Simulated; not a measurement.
# SrVO3: exchange against strain, a fit and a prediction

One exchange coupling of SrVO3 was computed for several values of isotropic strain. Fit a simple law to all rows but one, and predict the row left out.

Main program and level: unnamed code; PBEsol with U = 3.2 eV on V d; plane-wave spin-polarised DFT, collinear, PAW, exchange couplings from one run's states; PAW set soft_1.

In doubt: couplings from runs with rigid moments are approximate, which bears on exchange couplings and what follows from them.

### Step 1. Set-up

The structure is cubic, space group Pm-3m (No. 221). Conventional cell: a = 3.841 Å, b = 3.841 Å, c = 3.841 Å, α = 90.00°, β = 90.00°, γ = 90.00°. Nearest to Sr lie 12 O at 2.72 Å. Nearest to V lie 6 O at 1.92 Å. Nearest to O lie 2 V at 1.92 Å and 4 Sr at 2.72 Å. Farther neighbours and most contacts between anions are not listed.

As a file:

```cif
data_structure
_symmetry_space_group_name_H-M 'Pm-3m'
_symmetry_Int_Tables_number 221
_cell_length_a 3.8409
_cell_length_b 3.8409
_cell_length_c 3.8409
_cell_angle_alpha 90.000
_cell_angle_beta 90.000
_cell_angle_gamma 90.000
_cell_volume 56.66
loop_
_atom_site_label
_atom_site_type_symbol
_atom_site_symmetry_multiplicity
_atom_site_Wyckoff_symbol
_atom_site_fract_x
_atom_site_fract_y
_atom_site_fract_z
_atom_site_occupancy
Sr1 Sr 1 b 0.50000 0.50000 0.50000 1
V1 V 1 a 0.00000 0.00000 0.00000 1
O1 O 3 d 0.50000 0.00000 0.00000 1
```

### Step 2. The reference run

File input.yaml:

```yaml
crystal:
  lattice:
    - [7.6818, 0.0, 0.0]
    - [3.8409, 3.8409, 0.0]
    - [3.8409, 0.0, 3.8409]
  atoms:
    - { symbol: Sr, position: [0.75, 0.5, 0.5] }
    - { symbol: Sr, position: [0.25, 0.5, 0.5] }
    - { symbol: V, position: [0.0, 0.0, 0.0], spin: 0.7 }
    - { symbol: V, position: [0.5, 0.0, 0.0], spin: -0.7 }
    - { symbol: O, position: [0.25, 0.0, 0.0] }
    - { symbol: O, position: [0.75, 0.0, 0.0] }
    - { symbol: O, position: [0.75, 0.5, 0.0] }
    - { symbol: O, position: [0.25, 0.5, 0.0] }
    - { symbol: O, position: [0.75, 0.0, 0.5] }
    - { symbol: O, position: [0.25, 0.0, 0.5] }
magnetization:
  spin_polarized: true
kpoints:
  mp_grid: { grid: [4, 8, 8] }
  band_path:
    path:
      - [0.0, 0.0, 0.0]
      - [0.0, 0.5, 0.0]
      - [0.25, 0.625, 0.25]
      - [0.75, 0.75, 0.375]
      - [0.0, 0.0, 0.0]
      - [0.5, 0.5, 0.5]
      - [0.5, 0.75, 0.25]
    npoints: 11
hamiltonian:
  xc: pbesol
  hubbard:
    sites: [{ species: V, l: d, u_eff: 3.2, starting_ns: occupation_matrices }]
  pseudopotentials: { kind: paw, paw: { folder: soft_1 }, xc_functional: pbe }
scf:
  occupations: { method: fermi_dirac, width: 0.05 }
  lower_state_search: "off"
output:
  write_bands: true
  eigenstates:
    nscf_kmesh: { grid: [4, 8, 8] }
    top_band: c82
    exchange_couplings: { magnetic: [{ species: V }] }
checkpoint:
  read: ground.run
```

The run is started by

```console
> dft run input.yaml --threads 4 --pin off --max-ram 8192MiB --backend cpu --events-out ev --progress --plain --runs-dir out
```

Numbers of over 12 decimals in the logs are rounded to 6 here.

The log of the run:

```text
[...]
k-point 1 ↑: bands = [... 37 lower, 10.2723, 10.3093, 10.4853, 10.7029, 11.8324, 12.0222, 13.7670, 14.0157, ... 7 higher]
  k-point 2 ↑: bands = [... 37 lower, 9.7902, 9.7977, 10.4498, 10.9159, 12.2079, 12.6512, 13.7928, 13.8525, ... 7 higher]
  k-point 77 ↓: bands = [... 37 lower, 9.5181, 9.8432, 9.8437, 11.2803, 12.7826, 12.8272, 13.4251, 13.4618, ... 7 higher]
Occupation matrices written to <dir>
[key lines of the parts left out:]
SCF converged after 11 iterations
Magnetization: -0.0000 μB (41.0000 up, 41.0000 down)
Free energy (F): -16126.804766 eV
Fermi energy:    11.616379 eV
```

It took 4.4 min on 4 threads of Arm Neoverse V1, shared host; peak memory 2.2 GiB.

No rotation is typed; constrained moments failed or did not fit here, and the run fell back to rigid ones.

The state is antiferromagnetic, the couplings are taken by the formula for rigid moments, and E = −Σ J_ij e_i·e_j over ordered pairs of unit vectors. The series follows the V–V pairs at 3.84 Å that are the strongest in this run. The other runs scale the cell and the atoms with it by 1 + ε, without relaxing, and converge the same order anew.

### Step 3. The series

| strain ε (%) | J (meV) | mean-field temperature (K) | largest moment (μB) | cheapest rotation on the mesh | gap |
| --- | --- | --- | --- | --- | --- |
| -4 | -4.856 | 250 | 0.64 | not negative | none |
| -2 | -4.354 | 241 | 0.70 | not negative | open |
| -1 | -4.032 | 226 | 0.72 | not negative | open |
| 0 | -3.701 | 210 | 0.75 | not negative | open |
| +1 | -3.365 | 193 | 0.77 | not negative | open |
| +2 | ? | ? | ? | ? | ? |
| +4 | -2.457 | 146 | 0.83 | not negative | open |

The cheapest rotation is the lowest energy of a small turn of the moments; a negative one marks a state that is not the lowest by its couplings. Wanted: J at strain ε = +2 %.

### Step 4. The fit

J is a net of several terms, and no law is assured; as a first guess try a power of the distance, |J| ∝ d^(−n), a straight line of ln|J| against ln(1 + ε): ln|J| = a + b ln(1 + ε), with n = −b.

| x = ln(1 + ε) | y = ln\|J\| | x − x̄ | y − ȳ | fit |
| --- | --- | --- | --- | --- |
| -0.04082 | 1.580 | -0.0372 | 0.269 | 1.632 |
| -0.02020 | 1.471 | -0.0166 | 0.160 | 1.454 |
| -0.01005 | 1.394 | -0.00640 | 0.0832 | 1.366 |
| 0 | 1.309 | 0.00365 | -0.00249 | 1.280 |
| 0.009950 | 1.213 | 0.0136 | -0.0977 | 1.194 |
| 0.03922 | 0.8989 | 0.0429 | -0.412 | 0.9414 |

With x̄ = -0.003651 and ȳ = 1.311, least squares gives b = Σ(x − x̄)(y − ȳ)/Σ(x − x̄)² = -8.624 and a = ȳ − b x̄ = 1.280. At x = 0.01980 the line gives y = 1.109, so J = -3.03 meV.

### Step 5. Summary of results

```yaml
j_predicted_by_the_fit: -3.03 meV
j_of_the_withheld_run: -3.04 meV
mean_field_temperature_of_the_withheld_run: 176 K
largest_moment_of_the_withheld_run: 0.788 μB
its_cheapest_rotation_and_gap: not negative, open
```

The fit predicts -3.03 meV, and the withheld run gave -3.04 meV: a miss of under 1 %. The line holds the rows used within 6 % of J. No exponent is read from so poor a fit.

To bear in mind: Computed site moments are counted inside spheres whose size follows the cell. Couplings at rigid moments can miss size and sign. Atoms were strained with the cell and not relaxed. Temperatures are mean-field values for classical spins, which lie above the model's own transition. Against total energies, these couplings put the other orders at 33 meV («antiferro q=(0,0,1/2) +−», self-consistent 10), 49 meV («ferro +», self-consistent 15) and 21 meV («antiferro q=(0,1/2,1/2) +−», self-consistent 21) a magnetic atom above «antiferro q=(1/2,1/2,1/2) +−» (free energies at a smearing of 0.05 eV; pairs out to 10.9 Å, the last 1 Å of which moves the sums by up to 1.0e-4 meV; q in fractions of the reciprocal vectors of the smallest cell; some runs did not keep their typed orbital occupations). The cell is a database entry; whether it is the phase that this substance takes at low temperature was not checked, so the results belong to this structure alone. The program's own search for lower states was off in the run that this rests on.

[Logs and program files are shortened in this print: banners, set-up blocks, solver, clock and traceback lines can be left out without a mark of their own.]

[Logs are printed without paths, hosts, clocks, repeated set-up lines and the standing remarks that a program may print on its own settings, such as how far it seeks lower states.]

[Hosts, paths, dates, database ids (printed as entryN), source tags and the programs' standing remarks are cut or masked in the printed files.]

[Where a cell is said to come from a database of computed structures, the database is the Materials Project.]
